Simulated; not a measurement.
# Br_O (0) in a 72-atom cell of SiO2 (P3_121), part 2 of 2

Wanted: the geometry of Br_O at charge 0 in SiO2 (P3_121), and the states that it brings. We take a cell of 72 host atoms with 1 O taken out and 1 Br put in.

Plane-wave PAW DFT, r2SCAN; relaxation and single points of a defect supercell.

So far. Step 2 (Geometry, r2SCAN): Among the bonds that opened: Si10–Br14 1.61 to 3.09 Å.

### 3. Levels and charges at this geometry

Level of this step: plane-wave PAW DFT, r2SCAN; single point of a neutral defect supercell on the structure relaxed with r2SCAN; PAW set soft_1.

Defect states can disperse in a cell of this size, so the energy is taken again at a 2×2×2 shifted mesh, on the relaxed structure. This run also reports how far each state near the gap is spread, and the spin density at the nuclei.

The sampling is now a 2×2×2 shifted mesh.

q0_M1.point/input.yaml reads:

```yaml
crystal:
  checkpoint: "../q0_M1.relax.run"
  host: checkpoint
basis:
  ecutwfc: 500
  xc_grid: 2
hamiltonian:
  xc: r2scan
  pseudopotentials: { kind: paw, paw: { folder: soft_1 } }
kpoints:
  mp_grid: { grid: [2, 2, 2], shift: [0.5, 0.5, 0.5] }
magnetization:
  spin_polarized: true
  initial_magnetization: 1
  spin_locking: { lock_magnetization: hard }
scf:
  occupations: { method: fermi_dirac, width: 0.01 }
  max_iter: 80
output:
  forces: true
  eigenvalues: true
  charged_corrections:
    epsilon: [2.49, 2.49, 2.52]
    static_epsilon: [4.64, 4.64, 4.86]
    defect_position: [0.293394, 0.427913, 0.558959]
  eigenstates: { localisation: true }
  populations: true
  efg: {}
checkpoint:
  read: "../q0_M1.relax.run"
  write: "../q0_M1.point.run"
  compress: false
  write_wavefunctions: false
  write_every: 100000
```

The run is started by

```bash
> dft run input.yaml --threads 4 --pin off --max-ram 7536MiB --backend cpu --events-out ev --progress --plain --runs-dir out
```

Numbers of over 12 decimals in the logs are rounded to 6 here.

The log of the run:

```text
[...]
crystal.checkpoint: the structure is that of <dir>, a `relax` run, at its step 15: its result, under r2scan at a charge of 0 e; 72 atoms read, 0 with a starting moment; crystal.structure_sha256 for this input is
[...]
Crystal: 72 atoms, lattice volume = 908.797 Å³
Basis set: ecut = 500 eV, 23025 PW (Γ), exchange–correlation on 144×144×160 points (8 copies of the dense FFT grid, shifted against one another)
Bands: 265, of which v1, the nominal top of the filled ones, is band 193 counted from 1 (192 counted from 0)
Symmetry: 1 space group operations
[...]
k-points: 4 of 8 (time reversal used)
[...]
Stability of the state it starts from, as read at its close in the collinear treatment: not read, because the mixer in use, unlike msr1, does not test its closes by its own steps (another_mixer); its run was given moments
Starting moments: Σ|m| = 1 μB on 72 of 72 sites; this step starts from the density that it was given
[...]
SCF iter   6: F=-44942.311737 eV  HF=-44942.311737 eV  |F-HF|=3.57e-10  |Δ(HF+E_count)|=   8.10e-9  Δρ=9.74e-7 (↑9.26e-7 ↓9.74e-7)  dr2=2.95e-8  dr2_τ=2.75e-10  dr2_m=2.47e-10  M=1.000 μB ∫|m|=1.066 μB  ethr=2.32e-11  ⟨swp⟩=4.4  Hψ=5925  notcnv=0
SCF 1 converged in 6 iterations: F = -44942.311737 eV  dr2 = 2.95e-8
[...]
this state was not tested for a lower state beside it, because the mixer in use, unlike msr1, does not test its closes by its own steps (another_mixer; see scf.mixing.algorithm and scf.lower_state_search)
SCF converged after 6 iterations
Magnetization: 1.0000 μB (193.0000 up, 192.0000 down)
Absolute magnetization: 1.0700 μB (∫|ρ↑−ρ↓|, with the PAW one-centre terms)
[...]
Per-site moments (μB) at R_I (Å): [(1.7191779764792177e-5, 0.663842), (0.00122604, 0.657452), (-0.000304087, 0.661524), [... 69 left out ...]
Free energy (F): -44942.311737 eV
[...]
Internal energy: -44942.311737 eV  (E = F + TS)
E sigma→0 (E₀):  -44942.311737 eV
Fermi energy:    6.687284 (↑ 7.357925, ↓ 5.572342) eV
[...]
--- Forces (eV/Å), atoms counted from 1 ---
  atom   1  Si    -0.00028925    -0.00575987     0.00393569
  atom   2  Si    -0.00144761    -0.00506281    -0.00253061
  [... 1 atom left out ...]
  atom   4  O      0.00836590    -0.00138166     0.00725566
  [... 4 atoms left out ...]
  atom   9  O     -0.00203176    -0.00408459    -0.00052063
  atom  10  Si    -0.00646502     0.00248751     0.00295470
  [... 3 atoms left out ...]
  atom  14  Br    -0.01807259     0.01373984     0.00491006
  atom  15  O      0.00428628     0.01269129    -0.00831368
  atom  16  O     -0.00157130     0.00171510    -0.00395271
  [... 9 atoms left out ...]
  atom  26  O      0.00621069     0.00040785     0.00160529
  [... 3 atoms left out ...]
  atom  30  Si     0.00044154    -0.00736716     0.00595826
  [... 3 atoms left out ...]
  atom  34  O     -0.00095292     0.00010645    -0.00615565
  atom  35  O      0.00848758    -0.00086365    -0.00025310
  [... 37 atoms left out ...]
  max |Σ_I F_I| component: 1.80e-3 eV/Å
--- PAW observables at the nuclei: V_zz in 10²¹ V/m², potentials from the cell's mean, atoms counted from 1 ---
  [... 6 lines on atoms farther from the defect left out ...]
  atom   4  O  V_zz =    +9.445003   η = 0.0939   by run symmetry: allowed
            electrostatic potential = -619.756651 V   contact ρ = 2152.276511 e/Å³   contact ρ_s (e/Å³): all electrons +0.831095, valence +0.902622
  [... 8 lines on atoms farther from the defect left out ...]
  atom   9  O  V_zz =    +7.606257   η = 0.4805   by run symmetry: allowed
[...]
atom  10  Si V_zz =    -0.894039   η = 0.9850   by run symmetry: allowed
[...]
atom  14  Br V_zz =   +41.155013   η = 0.0838   by run symmetry: allowed
[...]
atom  15  O  V_zz =    +9.081785   η = 0.1981   by run symmetry: allowed
[...]
atom  16  O  V_zz =    +7.384371   η = 0.5951   by run symmetry: allowed
[...]
atom  26  O  V_zz =    +9.232042   η = 0.1737   by run symmetry: allowed
[...]
atom  30  Si V_zz =    +2.132044   η = 0.4747   by run symmetry: allowed
[...]
atom  34  O  V_zz =    +8.857759   η = 0.2742   by run symmetry: allowed
[...]
atom  35  O  V_zz =    +8.740923   η = 0.3848   by run symmetry: allowed
[...]
--- Band table (eV; the first three rows and the last of 8) ---
[...]
[... further k-points left out ...]
--- Löwdin populations: 72 sites ---
  site symbol       q [e]    m [muB]
     0     Si      2.1982     0.0002
     1     Si      2.2028     0.0082
  [... 1 atom left out ...]
     3      O      6.7735     0.0517
  [... 4 atoms left out ...]
     8      O      6.7815     0.0615
     9     Si      2.6514     0.6940
  [... 3 atoms left out ...]
    13     Br      7.0953     0.0006
    14      O      6.7783     0.0001
    15      O      6.7673     0.0569
  [... 9 atoms left out ...]
    25      O      6.7896     0.0001
  [... 3 atoms left out ...]
    29     Si      2.4311     0.0014
  [... 3 atoms left out ...]
    33      O      6.7829     0.0001
    34      O      6.7903     0.0001
  [... 37 atoms left out ...]
  spilling = 0.013685 (of n_electrons = 385.000000)
```

Wall time 4.7 min (4 threads of Arm Neoverse V1, shared host); peak memory 6.1 GiB.

Reading the cycles: dr2 is the Hartree energy of the density residual (eV), the measure of convergence; HF is the Harris–Foulkes estimate of the energy, which meets the free energy F at convergence.

Under r2SCAN at a 2×2×2 shifted mesh the largest force component on this structure is 0.02 eV/Å.

States next to the filling edge at the first k-point, on the run's own zero (eigenstates.tsv). The participation number counts the atoms that a state is spread over, of 72; bands count from 0.

```
spin  band  energy (eV)  occupation  participation  largest share on  share
down   186        2.082        1.00           37.6                O9   0.05
down   187        2.105        1.00           38.6               O51   0.05
down   188        2.141        1.00           31.2               O40   0.07
down   189        2.176        1.00           23.6                O9   0.10
down   190        3.035        1.00            2.1              Br14   0.68
down   191        3.122        1.00            2.1              Br14   0.69
down   192        8.065        0.00            4.0              Si10   0.48
down   193        9.779        0.00           62.5               O67   0.03
down   194       10.384        0.00           58.0               O69   0.03
down   195       10.472        0.00           52.3               O13   0.05
down   196       10.766        0.00           52.9               O61   0.04
  up   187        2.094        1.00           38.1               O18   0.06
  up   188        2.130        1.00           32.3               O43   0.07
  up   189        2.152        1.00           31.4                O8   0.07
  up   190        3.002        1.00            2.1              Br14   0.68
  up   191        3.107        1.00            2.0              Br14   0.69
  up   192        5.358        1.00            3.4              Si10   0.52
  up   193        9.736        0.00           63.9               O67   0.02
  up   194       10.346        0.00           59.8              Si10   0.03
  up   195       10.430        0.00           53.7               O13   0.04
  up   196       10.707        0.00           54.1               O61   0.04
  up   197       10.925        0.00           27.8              Si30   0.11
```

Under r2SCAN at the first k-point of a 2×2×2 shifted mesh, the highest filled state is spin up, spread over 3 of 72 atoms, and the lowest empty one, 2.71 eV above it, is spin down, spread over 4 of 72 atoms.

Valence electrons by atom (Löwdin), nearest atoms first, with the excess over far atoms of the same element, which can also hold differences between inequivalent host sites (the log counts sites from 0):

```
atom  distance from the centre (Å)  electrons  excess
Br14                          0.62      7.095       -
Si30                          1.87      2.431   0.228
 O15                          2.68      6.778  -0.012
  O4                          2.70      6.773  -0.017
 O34                          2.76      6.783  -0.008
 O16                          2.80      6.767  -0.023
Si10                          2.90      2.651   0.448
 O35                          2.97      6.790   0.000
```

The largest moments in the atoms' spheres: Si10 0.10, O9 0.06, O16 0.05, O4 0.05, O24 0.02, O63 0.02 μB.

Contact couplings A = (2/3) μ0 ge μB gN μN ρs / (2S h), for each element's most abundant magnetic isotope:

```
atom  isotope  distance from the centre (Å)  contact spin density (e/Å³)  A (MHz)
Si10     29Si                          2.90                         8.87  -1168.8
  O4      17O                          2.70                        0.831    -74.7
  O9      17O                          2.98                        0.442    -39.7
 O16      17O                          2.80                        0.423    -38.0
 O63      17O                          5.51                        0.368    -33.1
Br14     79Br                          0.62                        0.142     23.6
 O24      17O                          6.01                        0.167    -15.0
 O32      17O                          4.90                        0.138    -12.4
 Si2     29Si                          3.54                       0.0624     -8.2
  O8      17O                          5.38                       0.0700     -6.3
```

### 4. What came out

| Item | Value |
| --- | --- |
| charge | 0 |
| total moment | 1.00 μB, locked in the input |
| energy gained in the first finished relaxation of this state as set up | 19.39 eV, from the randomly displaced start |
| largest displacement from the ideal sites | 1.31 Å |
| neighbours of Br14 | Si 2.15, O 2.82, O 2.97, O 3.01, O 3.04, O 3.07, Si 3.09, O 3.10, O 3.12 Å |
| move of Br14 off its site | 0.62 Å |
| highest filled state at the first k-point | spin up, spread over 3 of 72 atoms |
| lowest empty state at the first k-point | 2.71 eV above it, spin down, spread over 4 of 72 atoms |
| largest contact hyperfine coupling | -1169 MHz (29Si, Si10) |

In words: At charge 0 the cell relaxes by 19.39 eV from its start (a figure that depends in part on that start) in its first finished relaxation; after the last one (r2SCAN) atoms stand up to 1.31 Å from the ideal sites; at the first k-point the highest filled state is spread over 3 of 72 atoms and the lowest empty one lies 2.71 eV above it. The energy fell by 19.387 eV from the randomly displaced start; against the sites as typed, Si10 ends farthest off, by 1.31 Å, once the mean shift is taken out. Br14 ends 0.62 Å from where it was put, so the defect's name tells the start alone. What this leaves open: r2SCAN makes the gap too small and tends to spread out bound carriers.

[Logs are printed without paths, hosts, clocks, repeated set-up lines and the standing remarks that a program may print on its own settings, such as how far it seeks lower states.]

[Hosts, paths, dates, database ids (printed as entryN), source tags and the programs' standing remarks are cut or masked in the printed files.]

[A defect's name tells the site on which it was built; relaxed atoms can leave that site.]

[For some hosts the program warned that the k-mesh of the response run may be too coarse for force constants and the static dielectric constant; such warnings are not shown here.]
